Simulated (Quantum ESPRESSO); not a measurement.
## NaI (Fm-3m): functionals and potentials for phonons

Wanted: the same phonon run on NaI (Fm-3m) at several levels.

Method: DFT LDA, scalar-relativistic, plane waves, PseudoDojo norm-conserving pseudopotentials, in Quantum ESPRESSO 7.5.

### Step 1. Starting point

Symmetry: Fm-3m, No. 225, cubic system. The conventional cell has a = 6.473 Å, b = 6.473 Å, c = 6.473 Å, α = 90.00°, β = 90.00°, γ = 90.00°. Nearest to Na lie 6 I at 3.24 Å. Nearest to I lie 6 Na at 3.24 Å. Farther neighbours and most contacts between anions are not listed.

### Step 2. A probe with smearing

Before anything dear is run, a loose run with smearing shows whether this is a metal and how far the cell is from rest.

Input file probe.in:

```
 &control
    calculation='scf',
    prefix='x',
    outdir='./tmp',
    pseudo_dir='./pseudo',
    tprnfor=.true.,
    tstress=.true.,
    verbosity='high',
 /
 &system
    ibrav=0,
    nat=2,
    ntyp=2,
    ecutwfc=88.0,
    occupations='smearing',
    smearing='gaussian',
    degauss=0.01,
 /
 &electrons
    conv_thr=1.0d-07,
    mixing_beta=0.7,
    electron_maxstep=100,
 /
ATOMIC_SPECIES
 Na     22.9898  Na.upf
 I     126.9045  I.upf
CELL_PARAMETERS angstrom
    -3.236400000    0.000000000    3.236400000
     0.000000000    3.236400000    3.236400000
    -3.236400000    3.236400000    0.000000000
ATOMIC_POSITIONS crystal
 Na     0.000000000   0.000000000   0.000000000
 I      0.500000000   0.500000000   0.500000000
K_POINTS automatic
 6 6 6 0 0 0
```

The run is started by

```sh
$ OMP_NUM_THREADS=1 mpirun -n 4 pw.x -nk 4 -in probe.in > probe.out
```

Output:

```text
[banners, grids, parts of the stress and lines that vanish by symmetry left out]
Program PWSCF v.7.5
     Message from routine setup:
     using ibrav=0 with symmetry is DISCOURAGED, use correct ibrav instead
[...]
kinetic-energy cutoff     =      88.0000  Ry
     charge density cutoff     =     352.0000  Ry
     scf convergence threshold =      1.0E-07
[...]
Exchange-correlation= SLA  PW   NOGX NOGC
                           (   1   4   0   0   0   0   0)
[...]
48 Sym. Ops., with inversion, found
[...]
(     0          1          0      )
                  (     0          0          1      )
[...]
(  0.0000000  1.0000000  0.0000000 )
                  ( -0.0000000 -0.0000000  1.0000000 )
[...]
(     1          0         -1      )
                  (     0          0         -1      )
[...]
( -0.0000000 -1.0000000 -0.0000000 )
[...]
(     0          1         -1      )
                  (     0          1          0      )
[...]
( -1.0000000  0.0000000  0.0000000 )
                  (  0.0000000  1.0000000 -0.0000000 )
[...]
number of k points=    16  Gaussian smearing, width (Ry)=  0.0100
[...]
End of self-consistent calculation
[...]
the Fermi energy is     4.0231 ev
!    total energy              =    -117.44288913 Ry
[...]
convergence has been achieved in   5 iterations
[...]
atom    1 type  1   force =     0.00000000    0.00000000   -0.00000000
     atom    2 type  2   force =     0.00000000   -0.00000000    0.00000000
[...]
Total force =     0.000000     Total SCF correction =     0.000000
[...]
total   stress  (Ry/bohr**3)                   (kbar)     P=      -16.29
[...]
XML data file, charge density, pseudopotentials, collected wavefunctions

   JOB DONE.
```

Elapsed: 5.3 s, on 4 MPI ranks of Arm Neoverse V1, shared host.

Numbers from this step:

```yaml
volume_per_atom: 33.90 Å³
pressure: -1.629 GPa
gap_on_the_k_mesh: 3.329 eV
```

A gap of 3.3 eV opens on this mesh, so the crystal is taken as an insulator; the start stands at -1.6 GPa.

### Step 3. Relaxing the cell and atoms

The relaxation runs at a cutoff a fifth above that of the response, since stress converges more slowly with the basis than frequencies do. Forces and stress are brought to rest with tight thresholds.

Input file relax.in:

```
 &control
    calculation='vc-relax',
    prefix='x',
    outdir='./tmp',
    pseudo_dir='./pseudo',
    tprnfor=.true.,
    tstress=.true.,
    forc_conv_thr=2.0d-05,
    etot_conv_thr=1.0d-07,
    nstep=40,
 /
 &system
    ibrav=0,
    nat=2,
    ntyp=2,
    ecutwfc=106,
    occupations='fixed',
    nbnd=10,
 /
 &electrons
    conv_thr=1.0d-11,
    mixing_beta=0.7,
    electron_maxstep=100,
 /
 &ions
 /
 &cell
    press_conv_thr=0.2,
 /
ATOMIC_SPECIES
 Na     22.9898  Na.upf
 I     126.9045  I.upf
CELL_PARAMETERS angstrom
    -3.236400000    0.000000000    3.236400000
     0.000000000    3.236400000    3.236400000
    -3.236400000    3.236400000    0.000000000
ATOMIC_POSITIONS crystal
 Na     0.000000000   0.000000000   0.000000000
 I      0.500000000   0.500000000   0.500000000
K_POINTS automatic
 8 8 8 0 0 0
```

The run is started by

```sh
$ OMP_NUM_THREADS=1 mpirun -n 4 pw.x -nk 4 -in relax.in > relax.out
```

Output:

```text
[banners, grids, parts of the stress and lines that vanish by symmetry left out]
[banner, memory and clock lines left out]
Program PWSCF v.7.5

[...]
kinetic-energy cutoff     =     106.0000  Ry
     charge density cutoff     =     424.0000  Ry
     scf convergence threshold =      1.0E-11
[...]
energy convergence thresh.=      1.0E-07
     force convergence thresh. =      2.0E-05
     press convergence thresh. =      2.0E-01
     Exchange-correlation= SLA  PW   NOGX NOGC
                           (   1   4   0   0   0   0   0)
[...]
48 Sym. Ops., with inversion, found
[...]
number of k points=    29
[...]
End of self-consistent calculation
[...]
highest occupied, lowest unoccupied level (ev):     1.5404    4.8699
!    total energy              =    -117.44293621 Ry
[...]
convergence has been achieved in  10 iterations
[...]
atom    1 type  1   force =    -0.00000000    0.00000000    0.00000000
     atom    2 type  2   force =    -0.00000000    0.00000000    0.00000000
     Total force =     0.000000     Total SCF correction =     0.000000
[...]
total   stress  (Ry/bohr**3)                   (kbar)     P=      -16.15
[...]
number of bfgs steps    =   0
[...]
CELL_PARAMETERS (angstrom)
[...]
ATOMIC_POSITIONS (crystal)
Na               0.0000000000        0.0000000000       -0.0000000000
I                0.5000000000        0.5000000000        0.5000000000
[...]
New effective cutoffs (rho, wfc):  425.57  106.57
[...]
End of self-consistent calculation
[...]
highest occupied, lowest unoccupied level (ev):     1.6059    4.9568
!    total energy              =    -117.44333544 Ry
[...]
convergence has been achieved in   7 iterations
[...]
atom    1 type  1   force =     0.00000000   -0.00000000   -0.00000000
     atom    2 type  2   force =    -0.00000000   -0.00000000   -0.00000000
     Total force =     0.000000     Total SCF correction =     0.000000
[...]
total   stress  (Ry/bohr**3)                   (kbar)     P=      -15.10
[...]
number of bfgs steps    =   1
[...]
WARNING: bfgs curvature condition failed, Theta= 0.860
[...]
CELL_PARAMETERS (angstrom)
[...]
ATOMIC_POSITIONS (crystal)
Na              -0.0000000000        0.0000000000       -0.0000000000
I                0.5000000000        0.5000000000        0.5000000000
[...]
New effective cutoffs (rho, wfc):  429.10  107.46
[...]
End of self-consistent calculation
[...]
highest occupied, lowest unoccupied level (ev):     1.7058    5.0896
!    total energy              =    -117.44387859 Ry
[...]
convergence has been achieved in   8 iterations
[...]
atom    1 type  1   force =     0.00000000    0.00000000    0.00000000
     atom    2 type  2   force =    -0.00000000   -0.00000000   -0.00000000
     Total force =     0.000000     Total SCF correction =     0.000000
[...]
total   stress  (Ry/bohr**3)                   (kbar)     P=      -13.43
[...]
number of bfgs steps    =   2
[...]
CELL_PARAMETERS (angstrom)
[...]
ATOMIC_POSITIONS (crystal)
[...]
New effective cutoffs (rho, wfc):  434.49  108.81
[...]
End of self-consistent calculation
[...]
Total force =     0.000000     Total SCF correction =     0.000000
[...]
total   stress  (Ry/bohr**3)                   (kbar)     P=       -6.01
[...]
number of bfgs steps    =   4
[...]
CELL_PARAMETERS (angstrom)
[...]
ATOMIC_POSITIONS (crystal)
[...]
New effective cutoffs (rho, wfc):  453.27  113.51
[...]
highest occupied, lowest unoccupied level (ev):     2.4091    6.0326
!    total energy              =    -117.44553605 Ry
[...]
convergence has been achieved in   8 iterations
[...]
atom    1 type  1   force =     0.00000000    0.00000000    0.00000000
     atom    2 type  2   force =    -0.00000000   -0.00000000   -0.00000000
     Total force =     0.000000     Total SCF correction =     0.000000
[...]
total   stress  (Ry/bohr**3)                   (kbar)     P=        0.81
[...]
number of bfgs steps    =   5
[...]
CELL_PARAMETERS (angstrom)
[...]
ATOMIC_POSITIONS (crystal)
[...]
New effective cutoffs (rho, wfc):  452.04  113.20
[...]
highest occupied, lowest unoccupied level (ev):     2.3722    5.9828
!    total energy              =    -117.44554042 Ry
[...]
convergence has been achieved in   7 iterations
[...]
atom    1 type  1   force =     0.00000000    0.00000000   -0.00000000
     atom    2 type  2   force =     0.00000000    0.00000000    0.00000000
     Total force =     0.000000     Total SCF correction =     0.000000
[...]
total   stress  (Ry/bohr**3)                   (kbar)     P=       -0.05
[...]
number of bfgs steps    =   6
[...]
CELL_PARAMETERS (angstrom)
[...]
ATOMIC_POSITIONS (crystal)
[...]
New effective cutoffs (rho, wfc):  452.11  113.22
[...]
End of self-consistent calculation
[...]
highest occupied, lowest unoccupied level (ev):     2.3743    5.9856
!    total energy              =    -117.44554043 Ry
[...]
convergence has been achieved in   4 iterations
[...]
atom    1 type  1   force =     0.00000000    0.00000000   -0.00000000
     atom    2 type  2   force =    -0.00000000   -0.00000000    0.00000000
     Total force =     0.000000     Total SCF correction =     0.000000
[...]
total   stress  (Ry/bohr**3)                   (kbar)     P=       -0.00
[...]
bfgs converged in   8 scf cycles and   7 bfgs steps
[...]
End of BFGS Geometry Optimization
     Final enthalpy           =    -117.4455404343 Ry
     File ./tmp/x.bfgs deleted, as requested
[...]
CELL_PARAMETERS (angstrom)
[...]
ATOMIC_POSITIONS (crystal)
Na              -0.0000000000        0.0000000000        0.0000000000
I                0.5000000000        0.5000000000        0.5000000000
[...]
Final scf calculation at the relaxed structure.
[...]
kinetic-energy cutoff     =     106.0000  Ry
     charge density cutoff     =     424.0000  Ry
     scf convergence threshold =      1.0E-13
[...]
press convergence thresh. =      2.0E-01
     Exchange-correlation= SLA  PW   NOGX NOGC
                           (   1   4   0   0   0   0   0)
[...]
48 Sym. Ops., with inversion, found
[...]
number of k points=    29
[...]
c_bands:  1 eigenvalues not converged
     c_bands:  1 eigenvalues not converged
     c_bands:  1 eigenvalues not converged
     c_bands:  1 eigenvalues not converged
[...]
End of self-consistent calculation
[...]
highest occupied, lowest unoccupied level (ev):     2.3743    5.9856
!    total energy              =    -117.44553710 Ry
[...]
convergence has been achieved in  10 iterations
[...]
atom    1 type  1   force =     0.00000000    0.00000000    0.00000000
     atom    2 type  2   force =     0.00000000    0.00000000    0.00000000
     Total force =     0.000000     Total SCF correction =     0.000000
[...]
total   stress  (Ry/bohr**3)                   (kbar)     P=        0.01
[...]
XML data file, charge density, pseudopotentials, collected wavefunctions
```

It took 95 s on 4 MPI ranks.

The steps of the relaxation:

```
step  energy less that of the first step (eV)  largest force (eV/Å)  pressure (GPa)  volume (Å³)
   1                                   0.0000                0.0000           -1.61        67.80
   2                                  -0.0054                0.0000           -1.51        67.24
   3                                  -0.0128                0.0000           -1.34        66.41
   4                                  -0.0221                0.0000           -1.07        65.18
   5                                  -0.0317                0.0000           -0.60        63.36
   6                                  -0.0354                0.0000            0.08        61.17
   7                                  -0.0354                0.0000           -0.01        61.42
   8                                  -0.0354                0.0000            0.00        61.41
   9                                  -0.0354                0.0000            0.00        61.41
```

```
conventional cell, symmetrised  before  after  change
                         a (Å)   6.473  6.263  -3.2 %
                         b (Å)   6.473  6.263  -3.2 %
                         c (Å)   6.473  6.263  -3.2 %
              volume (Å³/atom)   33.90  30.70  -9.4 %
```

Final coordinates:

```cif
data_structure
_symmetry_space_group_name_H-M 'P 1'
_symmetry_Int_Tables_number 1
_cell_length_a 4.4284
_cell_length_b 4.4284
_cell_length_c 4.4284
_cell_angle_alpha 60.000
_cell_angle_beta 60.000
_cell_angle_gamma 60.000
_cell_volume 61.41
loop_
_atom_site_label
_atom_site_type_symbol
_atom_site_fract_x
_atom_site_fract_y
_atom_site_fract_z
_atom_site_occupancy
Na1 Na 0.00000 0.00000 0.00000 1
I2 I 0.50000 0.50000 0.50000 1
```

The last row of the table of steps is pw.x's closing run on a basis chosen anew for the final cell, so its energy can jump.

Read from the output:

```
volume per atom   : 30.70 Å³
pressure          : 0.001 GPa
gap on the k-mesh : 3.611 eV
```

The volume changes by -9.4 % from the cell with which this run began.

### Step 4. Ground state

The response is built on this ground state, so it is converged far tighter than an energy would need. With a gap, occupations are fixed, which also allows the response to an electric field.

Input file scf.in:

```
 &control
    calculation='scf',
    prefix='x',
    outdir='./tmp',
    pseudo_dir='./pseudo',
    tprnfor=.true.,
    tstress=.true.,
 /
 &system
    ibrav=0,
    nat=2,
    ntyp=2,
    ecutwfc=88.0,
    occupations='fixed',
    nbnd=10,
 /
 &electrons
    conv_thr=1.0d-12,
    mixing_beta=0.7,
    electron_maxstep=100,
 /
ATOMIC_SPECIES
 Na     22.9898  Na.upf
 I     126.9045  I.upf
CELL_PARAMETERS angstrom
    -3.131362480    0.000000000    3.131362480
     0.000000000    3.131362480    3.131362480
    -3.131362480    3.131362480    0.000000000
ATOMIC_POSITIONS crystal
 Na     0.000000000   0.000000000   0.000000000
 I      0.500000000   0.500000000   0.500000000
K_POINTS automatic
 8 8 8 0 0 0
```

The run is started by

```sh
$ OMP_NUM_THREADS=1 mpirun -n 4 pw.x -nk 4 -in scf.in > scf.out
```

Output:

```text
[banners, grids, parts of the stress and lines that vanish by symmetry left out]
[banner, memory and clock lines left out]
Program PWSCF v.7.5

[...]
kinetic-energy cutoff     =      88.0000  Ry
     charge density cutoff     =     352.0000  Ry
     scf convergence threshold =      1.0E-12
[...]
Exchange-correlation= SLA  PW   NOGX NOGC
                           (   1   4   0   0   0   0   0)
[...]
48 Sym. Ops., with inversion, found
[...]
number of k points=    29
[...]
End of self-consistent calculation
[...]
highest occupied, lowest unoccupied level (ev):     2.3743    5.9856
!    total energy              =    -117.44550314 Ry
[...]
convergence has been achieved in  10 iterations
[...]
atom    1 type  1   force =    -0.00000000   -0.00000000   -0.00000000
     atom    2 type  2   force =     0.00000000    0.00000000   -0.00000000
     Total force =     0.000000     Total SCF correction =     0.000000
[...]
total   stress  (Ry/bohr**3)                   (kbar)     P=       -0.03
[...]
XML data file, charge density, pseudopotentials, collected wavefunctions
```

Elapsed: 10 s, on 4 MPI ranks; 41 s of CPU time.

This step gave:

```
pressure : -0.003000 GPa
```

The cell stands at -0.0030 GPa, close enough for phonons.

(Part 1 of 6 ends here.)

[Host names and launcher messages were left out of these logs when they were recorded.]

[Logs are printed without paths, hosts, clocks, repeated set-up lines and the standing remarks that a program may print on its own settings, such as how far it seeks lower states.]

[Hosts, paths, dates, database ids (printed as entryN), source tags and the programs' standing remarks are cut or masked in the printed files.]
